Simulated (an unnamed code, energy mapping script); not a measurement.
**MnS2 monolayer: energy mapping under PBE+U (4 eV)**

Wanted: the magnetic order of MnS2 monolayer, its couplings and an estimate of its ordering temperature, by PBE+U (4 eV).

Method: PBE with U = 4 eV on Mn d, ortho-atomic projectors; plane waves, U on orthogonalised atomic orbitals unless named otherwise, collinear spin, no spin–orbit coupling, in the unnamed code.

Most raw output is cut from this account.

### 1. Set-up

The cell holds 3 atoms: 1 Mn and 2 S. Cell: a = 3.362 Å, b = 3.362 Å, c = 17.614 Å, α = 90.0°, β = 90.0°, γ = 120.0°. It derives from MnS2. one layer cut from the bulk crystal, unrelaxed, 15 A of vacuum. Vacuum lies along c.

The cell comes from a database of computed structures, and need not be the one that the compound takes in experiment.

A Hubbard U penalises fractional filling of the shell. It raises the cost of virtual hops to the neighbours, so couplings that rest on such hops usually weaken.

### 2. A first run with parallel moments

One run in the crystal's own cell, under PBE with U = 3.6 eV on Mn d, ortho-atomic projectors, shows which elements keep a moment. Transition or f elements with 0.3 μB or more enter the spin model; moments induced on other atoms do not.

input.yaml

```yaml
crystal:
  lattice:
    - [3.362157862, 0.0, 0.0]
    - [-1.681078931, 2.91171412, 0.0]
    - [0.0, 0.0, 17.614128]
  atoms:
    - { symbol: Mn, position: [0.0, 0.0, 0.5], spin: 4.5 }
    - { symbol: S, position: [0.333333333, 0.666666667, 0.574205] }
    - { symbol: S, position: [0.666666667, 0.333333333, 0.425795] }
magnetization:
  spin_polarized: true
kpoints:
  mp_grid: { grid: [9, 9, 1] }
hamiltonian:
  xc: pbe
  hubbard:
    sites: [{ species: Mn, l: d, u_eff: 3.6 }]
    projectors: ortho-atomic
scf:
  occupations: { method: fermi_dirac, width: 0.05 }
output:
  eigenvalues: true
```

Launch:

```
dft run input.yaml --threads 4 --pin off --max-ram 8192MiB --backend cpu --events-out ev --progress --plain --runs-dir out
```

Run time: 1.9 s. Hardware: 4 threads of Arm Neoverse V2, shared host; peak memory 0.48 GiB; 6.4 s of CPU time.

Spin moment in the sphere by atom:

```
atom  spin moment in the sphere (μB)
 Mn1                            3.31
  S2                           -0.21
  S3                           -0.21
```

The run ends ferromagnetic; Mn carries the moments.

### 3. Seed run in the crystal's own cell

A corrected shell can settle in several orbital fillings. One parallel run, with an occupation width a fifth wider than the orders use, therefore is to supply the occupation matrices. All orders start from them.

Edit input.yaml of step 2 so:

```diff
@@ -16,6 +16,6 @@
   hubbard:
-    sites: [{ species: Mn, l: d, u_eff: 3.6 }]
+    sites: [{ species: Mn, l: d, u_eff: 4.0 }]
     projectors: ortho-atomic
 scf:
-  occupations: { method: fermi_dirac, width: 0.05 }
+  occupations: { method: fermi_dirac, width: 0.06 }
 output:
```

Elapsed: 1.9 s, on 4 threads; peak memory 0.47 GiB.

This step gave:

```
final state                       : ferromagnetic
electrons in the corrected shells : 5.461 e
largest moment                    : 3.37 μB
```

### 4. Run 1 (parallel; cell A, 6 atoms)

Each cell gets its own parallel run on the same mesh, so that most of the mesh error cancels in the differences.

input.yaml

```yaml
crystal:
  lattice:
    - [3.362157862, 0.0, 0.0]
    - [-3.362157862, 5.82342824, 0.0]
    - [0.0, 0.0, 17.614128]
  atoms:
    - { symbol: Mn, position: [0.0, 0.0, 0.5], spin: 4.5 }
    - { symbol: Mn, position: [0.0, 0.5, 0.5], spin: 4.5 }
    - { symbol: S, position: [0.333333333, 0.333333334, 0.574205] }
    - { symbol: S, position: [0.333333333, 0.833333333, 0.574205] }
    - { symbol: S, position: [0.666666667, 0.166666666, 0.425795] }
    - { symbol: S, position: [0.666666667, 0.666666667, 0.425795] }
magnetization:
  spin_polarized: true
kpoints:
  mp_grid: { grid: [10, 5, 1] }
hamiltonian:
  xc: pbe
  hubbard:
    sites:
      - { species: Mn, l: d, u_eff: 4.0 }
      - { site: 0, l: d, u_eff: 4.0, starting_ns: [{ spin: up, occupation_matrix: mn1_major }, { spin: down, occupation_matrix: mn1_minor }] }
      - { site: 1, l: d, u_eff: 4.0, starting_ns: [{ spin: up, occupation_matrix: mn1_major }, { spin: down, occupation_matrix: mn1_minor }] }
    projectors: ortho-atomic
    occupation_matrices:
      mn1_major:
        matrix:
          - [0.991, 0.0, 0.0, 0.0, 0.0]
          - [0.0, 0.848, 0.0, 0.0, -0.099]
          - [0.0, 0.0, 0.848, -0.099, 0.0]
          - [0.0, 0.0, -0.099, 0.925, 0.0]
          - [0.0, -0.099, 0.0, 0.0, 0.925]
      mn1_minor:
        matrix:
          - [0.063, 0.0, 0.0, 0.0, 0.0]
          - [0.0, 0.262, 0.0, 0.0, 0.135]
          - [0.0, 0.0, 0.262, 0.135, 0.0]
          - [0.0, 0.0, 0.135, 0.168, 0.0]
          - [0.0, 0.135, 0.0, 0.0, 0.168]
scf:
  occupations: { method: fermi_dirac, width: 0.05 }
output:
  eigenvalues: true
  write_density: true
  write_potential: true
  elf: true
  volumetric_format: npy
```

The job ended after 13 s (4 threads; peak memory 1.1 GiB; 49 s of CPU time).

Spin moment in the sphere by atom:

```
atom  spin moment in the sphere (μB)
 Mn1                            3.37
 Mn2                            3.37
  S3                           -0.23
  S4                           -0.23
  S5                           -0.23
  S6                           -0.23
```

The run ends ferromagnetic.

Spin density in the cb plane at fractional x = 0.000, with atoms of Mn within 0.2 Å of it.

Ten even steps from '0' (0.0 e/Å³) to '9' (5.4 e/Å³), each cell a mean:
```
00000000000000000000146200000000000000000000
00000000000000000000001000000000000000000000
00000000000000000000000000000000000000000000
00000000000000000000000000000000000000000000
00000000000000000000000000000000000000000000
00000000000000000000000000000000000000000000
00000000000000000000012100000000000000000000
00000000000000000000179300000000000000000000
00000000000000000000146200000000000000000000
00000000000000000000001000000000000000000000
00000000000000000000000000000000000000000000
00000000000000000000000000000000000000000000
00000000000000000000000000000000000000000000
00000000000000000000000000000000000000000000
00000000000000000000012100000000000000000000
00000000000000000000179300000000000000000000
```
Columns run along c (17.6 Å), rows up along b (6.7 Å). Atoms in or near the plane, at fractional coordinates: Mn at (0.50, 0.00), Mn at (0.50, 0.50).

ELF in the cb plane at fractional x = 0.000, with atoms of Mn within 0.2 Å of it. It is the smooth field of the valence electrons, not physical close to the nuclei.

Ten even steps from '0' (0.00) to '9' (0.85), each cell a mean:
```
00000000000000000011379621100000000000000000
00000000000000001344233234421000000000000000
00000000000000135788521378764200000000000000
00000000000000247898732588986310000000000000
00000000000000147888632588875210000000000000
00000000000000013566422257642100000000000000
00000000000000000122256422210000000000000000
00000000000000000011499721000000000000000000
00000000000000000011379621100000000000000000
00000000000000001344233234421000000000000000
00000000000000135788521378764200000000000000
00000000000000247898732588986310000000000000
00000000000000147888632588875210000000000000
00000000000000013566422257642100000000000000
00000000000000000122256422210000000000000000
00000000000000000011499721000000000000000000
```
Columns run along c (17.6 Å), rows up along b (6.7 Å). Atoms in or near the plane, at fractional coordinates: Mn at (0.50, 0.00), Mn at (0.50, 0.50).

### 5. Run 2 (compensated +−; cell A, 6 atoms)

This order reverses 4 of the 6 neighbours at 3.36 Å, 4 of the 6 neighbours at 5.82 Å and 0 of the 6 neighbours at 6.72 Å, counted for an average magnetic atom.

Edit input.yaml of step 4 so:

```diff
@@ -7,3 +7,3 @@
     - { symbol: Mn, position: [0.0, 0.0, 0.5], spin: 4.5 }
-    - { symbol: Mn, position: [0.0, 0.5, 0.5], spin: 4.5 }
+    - { symbol: Mn, position: [0.0, 0.5, 0.5], spin: -4.5 }
     - { symbol: S, position: [0.333333333, 0.333333334, 0.574205] }
@@ -22,3 +22,3 @@
       - { site: 0, l: d, u_eff: 4.0, starting_ns: [{ spin: up, occupation_matrix: mn1_major }, { spin: down, occupation_matrix: mn1_minor }] }
-      - { site: 1, l: d, u_eff: 4.0, starting_ns: [{ spin: up, occupation_matrix: mn1_major }, { spin: down, occupation_matrix: mn1_minor }] }
+      - { site: 1, l: d, u_eff: 4.0, starting_ns: [{ spin: up, occupation_matrix: mn1_minor }, { spin: down, occupation_matrix: mn1_major }] }
     projectors: ortho-atomic
```

Wall time 13 s (4 threads); peak memory 1.1 GiB.

Spin moment in the sphere by atom:

```
atom  spin moment in the sphere (μB)
 Mn1                            3.27
 Mn2                           -3.27
  S3                            0.07
  S4                           -0.07
  S5                           -0.07
  S6                            0.07
```

The run ends antiferromagnetic, 81.47 meV a magnetic atom above the parallel order of its cell (energies taken at zero occupation width, not the printed F).

Spin density in the cb plane at fractional x = 0.000, with atoms of Mn within 0.2 Å of it.

Values in e/Å³, 9 rows by 16 columns, each cell a mean:
```
 0.0  0.0  0.0  0.0  0.0  0.0  0.0  0.7  1.1  0.0  0.0  0.0  0.0  0.0  0.0  0.0
 0.0  0.0  0.0  0.0  0.0  0.0  0.0  0.0  0.0  0.0  0.0  0.0  0.0  0.0  0.0  0.0
 0.0  0.0  0.0  0.0  0.0  0.0  0.0  0.0  0.0  0.0  0.0  0.0  0.0  0.0  0.0  0.0
 0.0  0.0  0.0  0.0  0.0  0.0  0.0 -0.4 -0.6  0.0  0.0  0.0  0.0  0.0  0.0  0.0
 0.0  0.0  0.0  0.0  0.0  0.0  0.0 -1.4 -2.3  0.0  0.0  0.0  0.0  0.0  0.0  0.0
 0.0  0.0  0.0  0.0  0.0  0.0  0.0 -0.1 -0.2  0.0  0.0  0.0  0.0  0.0  0.0  0.0
 0.0  0.0  0.0  0.0  0.0  0.0  0.0  0.0  0.0  0.0  0.0  0.0  0.0  0.0  0.0  0.0
 0.0  0.0  0.0  0.0  0.0  0.0  0.0  0.1  0.1  0.0  0.0  0.0  0.0  0.0  0.0  0.0
 0.0  0.0  0.0  0.0  0.0  0.0  0.0  1.2  1.9  0.0  0.0  0.0  0.0  0.0  0.0  0.0
```
Columns run along c (17.6 Å), rows up along b (6.7 Å). Atoms in or near the plane, at fractional coordinates: Mn at (0.50, 0.00), Mn at (0.50, 0.50).

ELF in the cb plane at fractional x = 0.000, with atoms of Mn within 0.2 Å of it. It is the smooth field of the valence electrons, not physical close to the nuclei.

Ten even steps from '0' (0.00) to '9' (0.85), each cell a mean:
```
00000000000000000011378621100000000000000000
00000000000000001344233234421000000000000000
00000000000000135788521378764200000000000000
00000000000000257898732588986310000000000000
00000000000000147888632588875210000000000000
00000000000000013566422257642100000000000000
00000000000000000122256422210000000000000000
00000000000000000011499721000000000000000000
00000000000000000011378621100000000000000000
00000000000000001344233234421000000000000000
00000000000000135788521378764200000000000000
00000000000000257898732588986310000000000000
00000000000000147888632588875210000000000000
00000000000000013566422257642100000000000000
00000000000000000122256422210000000000000000
00000000000000000011499721000000000000000000
```
Columns run along c (17.6 Å), rows up along b (6.7 Å). Atoms in or near the plane, at fractional coordinates: Mn at (0.50, 0.00), Mn at (0.50, 0.50).

### 6. Parallel start in cell B (9 atoms)

The parallel order again, as the reference for this cell.

input.yaml

```yaml
crystal:
  lattice:
    - [0.0, 5.82342824, 0.0]
    - [-5.043236793, 8.73514236, 0.0]
    - [0.0, 0.0, 17.614128]
  atoms:
    - { symbol: Mn, position: [0.0, 0.0, 0.5], spin: 4.5 }
    - { symbol: Mn, position: [0.0, 0.333333333, 0.5], spin: 4.5 }
    - { symbol: Mn, position: [0.0, 0.666666667, 0.5], spin: 4.5 }
    - { symbol: S, position: [0.333333333, 0.0, 0.574205] }
    - { symbol: S, position: [0.333333333, 0.333333334, 0.574205] }
    - { symbol: S, position: [0.333333333, 0.666666667, 0.574205] }
    - { symbol: S, position: [0.666666667, 0.666666666, 0.425795] }
    - { symbol: S, position: [0.666666667, 0.0, 0.425795] }
    - { symbol: S, position: [0.666666667, 0.333333333, 0.425795] }
magnetization:
  spin_polarized: true
kpoints:
  mp_grid: { grid: [9, 9, 1] }
hamiltonian:
  xc: pbe
  hubbard:
    sites:
      - { species: Mn, l: d, u_eff: 4.0 }
      - { site: 0, l: d, u_eff: 4.0, starting_ns: [{ spin: up, occupation_matrix: mn1_major }, { spin: down, occupation_matrix: mn1_minor }] }
      - { site: 1, l: d, u_eff: 4.0, starting_ns: [{ spin: up, occupation_matrix: mn1_major }, { spin: down, occupation_matrix: mn1_minor }] }
      - { site: 2, l: d, u_eff: 4.0, starting_ns: [{ spin: up, occupation_matrix: mn1_major }, { spin: down, occupation_matrix: mn1_minor }] }
    projectors: ortho-atomic
    occupation_matrices:
      mn1_major:
        matrix:
          - [0.991, 0.0, 0.0, 0.0, 0.0]
          - [0.0, 0.848, 0.0, 0.0, -0.099]
          - [0.0, 0.0, 0.848, -0.099, 0.0]
          - [0.0, 0.0, -0.099, 0.925, 0.0]
          - [0.0, -0.099, 0.0, 0.0, 0.925]
      mn1_minor:
        matrix:
          - [0.063, 0.0, 0.0, 0.0, 0.0]
          - [0.0, 0.262, 0.0, 0.0, 0.135]
          - [0.0, 0.0, 0.262, 0.135, 0.0]
          - [0.0, 0.0, 0.135, 0.168, 0.0]
          - [0.0, 0.135, 0.0, 0.0, 0.168]
scf:
  occupations: { method: fermi_dirac, width: 0.05 }
output:
  eigenvalues: true
```

It took 17 s on 4 threads; peak memory 1.5 GiB; 63 s of CPU time.

The run ends ferromagnetic. For each magnetic atom its energy differs from the parallel run of the first cell by -1.20 meV, an error that one common reference would have brought in.

### 7. Order 4: uncompensated ++−, cell B of 9 atoms

This order reverses 4 of the 6 neighbours at 3.36 Å, 0 of the 6 neighbours at 5.82 Å and 4 of the 6 neighbours at 6.72 Å, counted for an average magnetic atom.

Edit input.yaml of step 6 so:

```diff
@@ -8,3 +8,3 @@
     - { symbol: Mn, position: [0.0, 0.333333333, 0.5], spin: 4.5 }
-    - { symbol: Mn, position: [0.0, 0.666666667, 0.5], spin: 4.5 }
+    - { symbol: Mn, position: [0.0, 0.666666667, 0.5], spin: -4.5 }
     - { symbol: S, position: [0.333333333, 0.0, 0.574205] }
@@ -26,3 +26,3 @@
       - { site: 1, l: d, u_eff: 4.0, starting_ns: [{ spin: up, occupation_matrix: mn1_major }, { spin: down, occupation_matrix: mn1_minor }] }
-      - { site: 2, l: d, u_eff: 4.0, starting_ns: [{ spin: up, occupation_matrix: mn1_major }, { spin: down, occupation_matrix: mn1_minor }] }
+      - { site: 2, l: d, u_eff: 4.0, starting_ns: [{ spin: up, occupation_matrix: mn1_minor }, { spin: down, occupation_matrix: mn1_major }] }
     projectors: ortho-atomic
```

Run time: 19 s. Hardware: 4 threads; peak memory 1.6 GiB.

The run ends ferrimagnetic, 61.07 meV a magnetic atom above the parallel order of its cell.

### 8. Order 5: parallel, cell C of 9 atoms

This run holds the same structure in another cell (a 5.823 → 3.362 Å, γ 30.0 → 120.0°).

input.yaml

```yaml
crystal:
  lattice:
    - [3.362157862, 0.0, 0.0]
    - [-5.043236793, 8.73514236, 0.0]
    - [0.0, 0.0, 17.614128]
  atoms:
    - { symbol: Mn, position: [0.0, 0.0, 0.5], spin: 4.5 }
    - { symbol: Mn, position: [0.0, 0.333333333, 0.5], spin: 4.5 }
    - { symbol: Mn, position: [0.0, 0.666666667, 0.5], spin: 4.5 }
    - { symbol: S, position: [0.333333333, 0.222222222, 0.574205] }
    - { symbol: S, position: [0.333333333, 0.555555556, 0.574205] }
    - { symbol: S, position: [0.333333333, 0.888888889, 0.574205] }
    - { symbol: S, position: [0.666666667, 0.111111111, 0.425795] }
    - { symbol: S, position: [0.666666667, 0.444444444, 0.425795] }
    - { symbol: S, position: [0.666666667, 0.777777778, 0.425795] }
magnetization:
  spin_polarized: true
kpoints:
  mp_grid: { grid: [9, 3, 1] }
hamiltonian:
  xc: pbe
  hubbard:
    sites:
      - { species: Mn, l: d, u_eff: 4.0 }
      - { site: 0, l: d, u_eff: 4.0, starting_ns: [{ spin: up, occupation_matrix: mn1_major }, { spin: down, occupation_matrix: mn1_minor }] }
      - { site: 1, l: d, u_eff: 4.0, starting_ns: [{ spin: up, occupation_matrix: mn1_major }, { spin: down, occupation_matrix: mn1_minor }] }
      - { site: 2, l: d, u_eff: 4.0, starting_ns: [{ spin: up, occupation_matrix: mn1_major }, { spin: down, occupation_matrix: mn1_minor }] }
    projectors: ortho-atomic
    occupation_matrices:
      mn1_major:
        matrix:
          - [0.991, 0.0, 0.0, 0.0, 0.0]
          - [0.0, 0.848, 0.0, 0.0, -0.099]
          - [0.0, 0.0, 0.848, -0.099, 0.0]
          - [0.0, 0.0, -0.099, 0.925, 0.0]
          - [0.0, -0.099, 0.0, 0.0, 0.925]
      mn1_minor:
        matrix:
          - [0.063, 0.0, 0.0, 0.0, 0.0]
          - [0.0, 0.262, 0.0, 0.0, 0.135]
          - [0.0, 0.0, 0.262, 0.135, 0.0]
          - [0.0, 0.0, 0.135, 0.168, 0.0]
          - [0.0, 0.135, 0.0, 0.0, 0.168]
scf:
  occupations: { method: fermi_dirac, width: 0.05 }
output:
  eigenvalues: true
```

It took 16 s on 4 threads; peak memory 1.4 GiB; 59 s of CPU time.

The run ends ferromagnetic. For each magnetic atom its energy differs from the parallel run of the first cell by 0.10 meV, an error that one common reference would have brought in.

### 9. Order 6: uncompensated ++−, cell C of 9 atoms

This order reverses 2.67 of the 6 neighbours at 3.36 Å, 4 of the 6 neighbours at 5.82 Å and 2.67 of the 6 neighbours at 6.72 Å, counted for an average magnetic atom.

Edit input.yaml of step 8 so:

```diff
@@ -8,3 +8,3 @@
     - { symbol: Mn, position: [0.0, 0.333333333, 0.5], spin: 4.5 }
-    - { symbol: Mn, position: [0.0, 0.666666667, 0.5], spin: 4.5 }
+    - { symbol: Mn, position: [0.0, 0.666666667, 0.5], spin: -4.5 }
     - { symbol: S, position: [0.333333333, 0.222222222, 0.574205] }
@@ -26,3 +26,3 @@
       - { site: 1, l: d, u_eff: 4.0, starting_ns: [{ spin: up, occupation_matrix: mn1_major }, { spin: down, occupation_matrix: mn1_minor }] }
-      - { site: 2, l: d, u_eff: 4.0, starting_ns: [{ spin: up, occupation_matrix: mn1_major }, { spin: down, occupation_matrix: mn1_minor }] }
+      - { site: 2, l: d, u_eff: 4.0, starting_ns: [{ spin: up, occupation_matrix: mn1_minor }, { spin: down, occupation_matrix: mn1_major }] }
     projectors: ortho-atomic
```

Elapsed: 15 s, on 4 threads; peak memory 1.4 GiB; 56 s of CPU time.

The run ends ferrimagnetic, 46.45 meV a magnetic atom above the parallel order of its cell (energies taken at zero occupation width, not the printed F).

### 10. Run 7 (parallel; cell D, 12 atoms)

input.yaml

```yaml
crystal:
  lattice:
    - [3.362157862, 0.0, 0.0]
    - [-6.724315724, 11.64685648, 0.0]
    - [0.0, 0.0, 17.614128]
  atoms:
    - { symbol: Mn, position: [0.0, 0.0, 0.5], spin: 4.5 }
    - { symbol: Mn, position: [0.0, 0.25, 0.5], spin: 4.5 }
    - { symbol: Mn, position: [0.0, 0.5, 0.5], spin: 4.5 }
    - { symbol: Mn, position: [0.0, 0.75, 0.5], spin: 4.5 }
    - { symbol: S, position: [0.333333333, 0.166666667, 0.574205] }
    - { symbol: S, position: [0.333333333, 0.416666667, 0.574205] }
    - { symbol: S, position: [0.333333333, 0.666666667, 0.574205] }
    - { symbol: S, position: [0.333333333, 0.916666667, 0.574205] }
    - { symbol: S, position: [0.666666667, 0.083333333, 0.425795] }
    - { symbol: S, position: [0.666666667, 0.333333333, 0.425795] }
    - { symbol: S, position: [0.666666667, 0.583333333, 0.425795] }
    - { symbol: S, position: [0.666666667, 0.833333333, 0.425795] }
magnetization:
  spin_polarized: true
kpoints:
  mp_grid: { grid: [10, 5, 1] }
hamiltonian:
  xc: pbe
  hubbard:
    sites:
      - { species: Mn, l: d, u_eff: 4.0 }
      - { site: 0, l: d, u_eff: 4.0, starting_ns: [{ spin: up, occupation_matrix: mn1_major }, { spin: down, occupation_matrix: mn1_minor }] }
      - { site: 1, l: d, u_eff: 4.0, starting_ns: [{ spin: up, occupation_matrix: mn1_major }, { spin: down, occupation_matrix: mn1_minor }] }
      - { site: 2, l: d, u_eff: 4.0, starting_ns: [{ spin: up, occupation_matrix: mn1_major }, { spin: down, occupation_matrix: mn1_minor }] }
      - { site: 3, l: d, u_eff: 4.0, starting_ns: [{ spin: up, occupation_matrix: mn1_major }, { spin: down, occupation_matrix: mn1_minor }] }
    projectors: ortho-atomic
    occupation_matrices:
      mn1_major:
        matrix:
          - [0.991, 0.0, 0.0, 0.0, 0.0]
          - [0.0, 0.848, 0.0, 0.0, -0.099]
          - [0.0, 0.0, 0.848, -0.099, 0.0]
          - [0.0, 0.0, -0.099, 0.925, 0.0]
          - [0.0, -0.099, 0.0, 0.0, 0.925]
      mn1_minor:
        matrix:
          - [0.063, 0.0, 0.0, 0.0, 0.0]
          - [0.0, 0.262, 0.0, 0.0, 0.135]
          - [0.0, 0.0, 0.262, 0.135, 0.0]
          - [0.0, 0.0, 0.135, 0.168, 0.0]
          - [0.0, 0.135, 0.0, 0.0, 0.168]
scf:
  occupations: { method: fermi_dirac, width: 0.05 }
output:
  eigenvalues: true
```

Run time: 34 s. Hardware: 4 threads; peak memory 2.6 GiB; 2.2 min of CPU time.

The run ends ferromagnetic. For each magnetic atom its energy differs from the parallel run of the first cell by -0.80 meV, an error that one common reference would have brought in.

(Part 1 of 2 ends here.)

[Logs and program files are shortened in this print: banners, set-up blocks, solver, clock and traceback lines can be left out without a mark of their own.]

[Logs are printed without paths, hosts, clocks, repeated set-up lines and the standing remarks that a program may print on its own settings, such as how far it seeks lower states.]

[Hosts, paths, dates, database ids (printed as entryN), source tags and the programs' standing remarks are cut or masked in the printed files.]

[Where a cell is said to come from a database of computed structures, the database is the Materials Project.]
